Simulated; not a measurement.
# Ba2ZnF6 (I4/mmm): the host for defect calculations, part 3 of 3

Before any defect goes in: Ba2ZnF6 (I4/mmm) at rest, and how it screens a charge.

Plane-wave PAW DFT, PBEsol; relaxation of the host's cell and atoms; PAW set soft_1 (the session's first sound run).

So far. Step 3 (Dielectric tensors of the host): The principal values of the electronic dielectric tensor are 2.66, 2.72 and 2.72. The principal values of the static dielectric tensor are 20.31, 22.51 and 22.51.

### Step 7. Defect free supercell relaxed from displaced atoms

This step: plane-wave PAW DFT, PBEsol; relaxation of the defect-free supercell from random displacements, a test of the host's stability; PAW set soft_1.

The input, pristine.rattled/input.yaml:

```yaml
crystal:
  lattice:
    - [0.0, -8.2155958734, 0.0]
    - [8.2155958734, 0.0, 0.0]
    - [-2.0538989683, 2.0538989683, 7.9257012594]
  atoms:
    - { symbol: Ba, position: [0.4244202894, 0.4244202894, 0.6976811579] }
    - { symbol: Ba, position: [0.0755797106, 0.0755797106, 0.3023188421] }
    - { symbol: Zn, position: [0.25, 0.25, 0.0] }
    - { symbol: F, position: [0.3111772528, 0.3111772528, 0.2447090109] }
    - { symbol: F, position: [0.1888227472, 0.1888227472, 0.7552909891] }
    - { symbol: F, position: [0.25, 0.0, 0.0] }
    - { symbol: F, position: [0.125, 0.375, 0.5] }
    - { symbol: F, position: [0.375, 0.125, 0.5] }
    - { symbol: F, position: [0.0, 0.25, 0.0] }
    - { symbol: Ba, position: [0.4244202894, 0.9244202894, 0.6976811579] }
    - { symbol: Ba, position: [0.0755797106, 0.5755797106, 0.3023188421] }
    - { symbol: Zn, position: [0.25, 0.75, 0.0] }
    - { symbol: F, position: [0.3111772528, 0.8111772528, 0.2447090109] }
    - { symbol: F, position: [0.1888227472, 0.6888227472, 0.7552909891] }
    - { symbol: F, position: [0.25, 0.5, 0.0] }
    - { symbol: F, position: [0.125, 0.875, 0.5] }
    - { symbol: F, position: [0.375, 0.625, 0.5] }
    - { symbol: F, position: [0.0, 0.75, 0.0] }
    - { symbol: Ba, position: [0.9244202894, 0.4244202894, 0.6976811579] }
    - { symbol: Ba, position: [0.5755797106, 0.0755797106, 0.3023188421] }
    - { symbol: Zn, position: [0.75, 0.25, 0.0] }
    - { symbol: F, position: [0.8111772528, 0.3111772528, 0.2447090109] }
    - { symbol: F, position: [0.6888227472, 0.1888227472, 0.7552909891] }
    - { symbol: F, position: [0.75, 0.0, 0.0] }
    - { symbol: F, position: [0.625, 0.375, 0.5] }
    - { symbol: F, position: [0.875, 0.125, 0.5] }
    - { symbol: F, position: [0.5, 0.25, 0.0] }
    - { symbol: Ba, position: [0.9244202894, 0.9244202894, 0.6976811579] }
    - { symbol: Ba, position: [0.5755797106, 0.5755797106, 0.3023188421] }
    - { symbol: Zn, position: [0.75, 0.75, 0.0] }
    - { symbol: F, position: [0.8111772528, 0.8111772528, 0.2447090109] }
    - { symbol: F, position: [0.6888227472, 0.6888227472, 0.7552909891] }
    - { symbol: F, position: [0.75, 0.5, 0.0] }
    - { symbol: F, position: [0.625, 0.875, 0.5] }
    - { symbol: F, position: [0.875, 0.625, 0.5] }
    - { symbol: F, position: [0.5, 0.75, 0.0] }
basis:
  ecutwfc: 420
  xc_grid: 2
hamiltonian:
  xc: pbesol
  pseudopotentials: { kind: paw, paw: { folder: soft_1 }, xc_functional: pbe }
kpoints:
  mp_grid: { grid: [1, 1, 1], shift: [0.25, 0.25, 0.25] }
scf:
  occupations: { method: fermi_dirac, width: 0.01 }
  max_iter: 80
output:
  forces: true
relax:
  f_tol: 0.01
  max_steps: 120
  random_displacement: { amplitude: 0.08, seed: 8272 }
checkpoint:
  write: "../pristine.rattled.run"
  compress: false
  write_wavefunctions: false
  write_every: 100000
```

The run is started by

```sh
> dft run input.yaml --threads 4 --pin off --max-ram 15073MiB --backend cpu --events-out ev --progress --plain --runs-dir out
```

Numbers of over 12 decimals in the logs are rounded to 6 here.

The program printed:

```text
[...]
Crystal: 36 atoms, lattice volume = 534.953 Å³
Basis set: ecut = 420 eV, 10469 PW (Γ), exchange–correlation on 120×120×120 points (8 copies of the dense FFT grid, shifted against one another)
Bands: 184, of which v1, the nominal top of the filled ones, is band 148 counted from 1 (147 counted from 0)
Symmetry: 1 space group operations
k-points: 1
[...]
SCF iter   1: F=—  HF=-79329.507516 eV  |F-HF|=—  |Δ(HF+E_count)|=         —  Δρ=1.78e-1  dr2=1.38e2  ethr=3.10e-3  ⟨swp⟩=9.0  Hψ=975  notcnv=0  defer=23
[...]
SCF iter  11: F=-79289.700271 eV  HF=-79289.700271 eV  |F-HF|=6.28e-8  |Δ(HF+E_count)|=   5.45e-6  Δρ=2.03e-5  dr2=2.41e-6  ethr=8.45e-10  ⟨swp⟩=3.0  Hψ=718  notcnv=0
SCF 1 converged in 11 iterations: F = -79289.700271 eV  dr2 = 2.41e-6
[...]
relax step   1: F+E_penalty+E_count = -79289.70027124 eV  Δ(F+E_penalty+E_count) = +0.000e0 eV  max|allowed force component| = 9.357e-1 eV/Å  Δτ_max = 0.0000 Å  (11 SCF iters, dr2 threshold 2.50e-6 eV, accepted)
[...]
relax step   2: F+E_penalty+E_count = -79289.75435167 eV  Δ(F+E_penalty+E_count) = -5.408e-2 eV  max|allowed force component| = 1.097e0 eV/Å  Δτ_max = 0.1949 Å  (7 SCF iters, dr2 threshold 5.47e-5 eV, accepted)
relax step   3: F+E_penalty+E_count = -79290.31865847 eV  Δ(F+E_penalty+E_count) = -5.643e-1 eV  max|allowed force component| = 1.173e-1 eV/Å  Δτ_max = 0.2000 Å  (7 SCF iters, dr2 threshold 7.53e-5 eV, accepted)
relax step   4: F+E_penalty+E_count = -79290.45503989 eV  Δ(F+E_penalty+E_count) = -1.364e-1 eV  max|allowed force component| = 1.220e-1 eV/Å  Δτ_max = 0.1780 Å  (8 SCF iters, dr2 threshold 8.60e-7 eV, accepted)
relax step   5: F+E_penalty+E_count = -79290.55061828 eV  Δ(F+E_penalty+E_count) = -9.558e-2 eV  max|allowed force component| = 1.927e-2 eV/Å  Δτ_max = 0.1558 Å  (8 SCF iters, dr2 threshold 9.31e-7 eV, accepted)
SCF iter   1: F=—  HF=-79290.555864 eV  |F-HF|=—  |Δ(HF+E_count)|=         —  Δρ=2.49e-3  dr2=1.20e-2  ethr=4.31e-5  ⟨swp⟩=3.0  Hψ=369  notcnv=0  defer=31
[...]
SCF iter   7: F=-79290.552366 eV  HF=-79290.552366 eV  |F-HF|=4.95e-10  |Δ(HF+E_count)|=   1.12e-7  Δρ=1.69e-6  dr2=1.06e-8  ethr=3.38e-11  ⟨swp⟩=3.0  Hψ=600  notcnv=0
SCF 6 converged in 7 iterations: F = -79290.552366 eV  dr2 = 1.06e-8
relax step   6: F+E_penalty+E_count = -79290.55236612 eV  Δ(F+E_penalty+E_count) = -1.748e-3 eV  max|allowed force component| = 3.850e-3 eV/Å  Δτ_max = 0.0249 Å  (7 SCF iters, accepted)
SCF converged after 7 iterations
Free energy (F): -79290.552366 eV
[...]
Internal energy: -79290.552366 eV  (E = F + TS)
E sigma→0 (E₀):  -79290.552366 eV
Fermi energy:    8.336514 eV
[...]
--- Forces (eV/Å), atoms counted from 1 ---
  atom   1  Ba     0.00181672    -0.00084718    -0.00124453
  atom   2  Ba    -0.00233058     0.00077941     0.00096867
  atom   3  Zn    -0.00019917    -0.00012217     0.00008992
  atom   4  F     -0.00366945     0.00359277    -0.00135911
  atom   5  F      0.00384948    -0.00370873     0.00085734
  atom   6  F     -0.00122478     0.00211507    -0.00233127
  atom   7  F      0.00076871     0.00108131    -0.00046355
  atom   8  F     -0.00061340    -0.00085342     0.00044380
  atom   9  F      0.00220544    -0.00061257    -0.00069940
  atom  10  Ba     0.00048312    -0.00254783    -0.00094932
  atom  11  Ba    -0.00033155     0.00246860     0.00153683
  atom  12  Zn    -0.00010827     0.00014516     0.00019045
  atom  13  F     -0.00167642     0.00128163    -0.00098898
  atom  14  F      0.00129858    -0.00110990     0.00156821
  atom  15  F      0.00138944    -0.00231664     0.00224351
  atom  16  F      0.00114314     0.00090091     0.00038538
  atom  17  F     -0.00095240    -0.00040450    -0.00070620
  atom  18  F     -0.00238798     0.00083101     0.00046017
  atom  19  Ba     0.00090907    -0.00260927    -0.00122782
  atom  20  Ba    -0.00050126     0.00227395     0.00090120
  atom  21  Zn    -0.00012542    -0.00006699    -0.00005992
  atom  22  F     -0.00285511     0.00084288    -0.00096593
  atom  23  F      0.00289886    -0.00136009     0.00081574
  atom  24  F      0.00109599    -0.00226466     0.00079759
  atom  25  F      0.00123089     0.00048585     0.00029183
  atom  26  F     -0.00097799    -0.00077202    -0.00003363
  atom  27  F     -0.00166606     0.00124358     0.00087007
  atom  28  Ba     0.00213743    -0.00073306    -0.00080703
  atom  29  Ba    -0.00223112     0.00034259     0.00130708
  atom  30  Zn     0.00016102    -0.00005082    -0.00001688
  atom  31  F     -0.00337206     0.00355499    -0.00132658
  atom  32  F      0.00281223    -0.00380183     0.00094066
  atom  33  F     -0.00074586     0.00239946    -0.00071099
  atom  34  F      0.00064877     0.00112844    -0.00036955
  atom  35  F     -0.00077560    -0.00069560     0.00006124
  atom  36  F      0.00189101    -0.00058332    -0.00046340
  max |Σ_I F_I| component: 7.07e-6 eV/Å
--- Relaxed structure (6 steps of the walk, 6 accepted, 0 SCFs on fresh bases) ---
  F+E_penalty+E_count = -79290.55236612 eV   max|allowed force component| = 3.850e-3 eV/Å
  atoms:
    - { symbol: Ba, position: [0.425372, 0.424196, 0.697862] }
    - { symbol: Ba, position: [0.076382, 0.076761, 0.303528] }
    - { symbol: Zn, position: [0.250872, 0.250473, 0.000690] }
    - { symbol: F, position: [0.309986, 0.313722, 0.242590] }
    - { symbol: F, position: [0.191742, 0.187219, 0.758794] }
    - { symbol: F, position: [0.310291, 0.001537, 0.003711] }
    - { symbol: F, position: [0.127285, 0.376938, 0.501831] }
    - { symbol: F, position: [0.374472, 0.124004, 0.499561] }
    - { symbol: F, position: [0.000208, 0.191402, -0.000828] }
    - { symbol: Ba, position: [0.424411, 0.925006, 0.697824] }
    - { symbol: Ba, position: [0.077352, 0.575928, 0.303548] }
    - { symbol: Zn, position: [0.250881, 0.750478, 0.000676] }
    - { symbol: F, position: [0.312818, 0.808661, 0.242564] }
    - { symbol: F, position: [0.188966, 0.692297, 0.758789] }
    - { symbol: F, position: [0.191465, 0.499412, -0.002338] }
    - { symbol: F, position: [0.124343, 0.874006, 0.499501] }
    - { symbol: F, position: [0.377439, 0.626926, 0.501870] }
    - { symbol: F, position: [0.001586, 0.809586, 0.002331] }
    - { symbol: Ba, position: [0.924386, 0.424976, 0.697788] }
    - { symbol: Ba, position: [0.577346, 0.075943, 0.303590] }
    - { symbol: Zn, position: [0.750877, 0.250465, 0.000694] }
    - { symbol: F, position: [0.812787, 0.309137, 0.242597] }
    - { symbol: F, position: [0.688944, 0.191814, 0.758791] }
    - { symbol: F, position: [0.691575, -0.000430, -0.001747] }
    - { symbol: F, position: [0.624313, 0.374011, 0.499661] }
    - { symbol: F, position: [0.877421, 0.126918, 0.501708] }
    - { symbol: F, position: [0.501546, 0.309514, 0.002204] }
    - { symbol: Ba, position: [0.925389, 0.924177, 0.697772] }
    - { symbol: Ba, position: [0.576368, 0.576753, 0.303590] }
    - { symbol: Zn, position: [0.750888, 0.750473, 0.000696] }
    - { symbol: F, position: [0.809996, 0.813307, 0.242589] }
    - { symbol: F, position: [0.691768, 0.687656, 0.758805] }
    - { symbol: F, position: [0.810197, 0.501366, 0.003134] }
    - { symbol: F, position: [0.627241, 0.876932, 0.501738] }
    - { symbol: F, position: [0.874531, 0.624000, 0.499645] }
    - { symbol: F, position: [0.500187, 0.691374, -0.000955] }
```

It took 27 s on 4 threads of Arm Neoverse V2, shared host; peak memory 0.89 GiB; 1.7 min of CPU time.

Relaxation path:

```
step  energy less that of the first step (eV)  largest force component (eV/Å)
   1                                   0.0000                          0.9357
   2                                  -0.0541                          1.0973
   3                                  -0.6184                          0.1173
   4                                  -0.7548                          0.1220
   5                                  -0.8503                          0.0193
   6                                  -0.8521                          0.0039
```

The atoms that moved most (Å, from the sites as typed, ahead of the random displacement, the mean shift of all atoms taken out):

```
atom      dx      dy      dz  length
 F33   0.002  -0.482   0.019   0.483
 F24  -0.002   0.482  -0.019   0.483
  F6   0.003  -0.482   0.024   0.483
 F15  -0.002   0.482  -0.024   0.483
 F18   0.482  -0.002   0.013   0.482
  F9  -0.482   0.002  -0.012   0.482
 F36  -0.482   0.002  -0.013   0.482
 F27   0.482  -0.002   0.012   0.482
```

Final coordinates:

```xyz
36
Lattice="0.0000 -8.2156 0.0000 8.2156 0.0000 0.0000 -2.0539 2.0539 7.9257" Properties=species:S:1:pos:R:3 pbc="T T T"
Ba    2.0517   -2.0613    5.5310
Ba    0.0072   -0.0041    2.4057
Zn    2.0564   -2.0596    0.0055
F     2.0792   -2.0485    1.9227
F    -0.0204   -0.0168    6.0140
F     0.0050   -2.5416    0.0294
F     2.0661   -0.0150    3.9774
F    -0.0073   -2.0505    3.9594
F     1.5742   -0.0034   -0.0066
Ba    6.1662   -2.0535    5.5307
Ba    4.1081   -0.0120    2.4058
Zn    6.1642   -2.0597    0.0054
F     6.1454   -2.0718    1.9225
F     4.1292    0.0060    6.0139
F     4.1078   -1.5778   -0.0185
F     6.1546    0.0044    3.9589
F     4.1198   -2.0701    3.9777
F     6.6464   -0.0082    0.0185
Ba    2.0582   -6.1612    5.5305
Ba    0.0004   -4.1197    2.4062
Zn    2.0563   -6.1675    0.0055
F     2.0415   -6.1793    1.9227
F     0.0174   -4.1016    6.0140
F     0.0001   -5.6853   -0.0139
F     2.0465   -4.1029    3.9602
F     0.0123   -6.1781    3.9764
F     2.5383   -4.1160    0.0175
Ba    6.1595   -6.1695    5.5303
Ba    4.1148   -4.1117    2.4062
Zn    6.1642   -6.1676    0.0055
F     6.1835   -6.1563    1.9227
F     4.0910   -4.1248    6.0141
F     4.1126   -6.6498    0.0248
F     6.1740   -4.1226    3.9766
F     4.1003   -6.1586    3.9600
F     5.6820   -4.1113   -0.0076
```

The relaxation ends 24 meV an atom lower than the displaced start, with a largest force component of 0.0039 eV/Å.

### Step 8. What came out

| Quantity | Value |
| --- | --- |
| primitive cell vectors, lengths | 8.441, 8.441, 8.441 Å |
| electronic dielectric constant | principal values (2.66, 2.72, 2.72) |
| static dielectric constant | principal values (20.31, 22.51, 22.51) |
| gap on the k-mesh of the response run (PBEsol) | 4.84 eV |
| supercell relaxed in its symmetry less the displaced and relaxed one | 0.284 eV |
| energy an atom at one point at (¼, ¼, ¼) less that on the dense mesh | 0.000 eV |

Step 7: The energy fell by 0.852 eV from the randomly displaced start; against the sites as typed, F33 ends farthest off, by 0.48 Å, once the mean shift is taken out. The symmetric structure is not the lowest in this supercell: displaced atoms fall into a lower one. The k-mesh can miss the band edges, so this gap is an upper bound at this level. All at zero temperature.

[Logs are printed without paths, hosts, clocks, repeated set-up lines and the standing remarks that a program may print on its own settings, such as how far it seeks lower states.]

[Hosts, paths, dates, database ids (printed as entryN), source tags and the programs' standing remarks are cut or masked in the printed files.]

[Runs of the host that timed out are not shown.]

[For some hosts the program warned that the k-mesh of the response run may be too coarse for force constants and the static dielectric constant; such warnings are not always shown.]
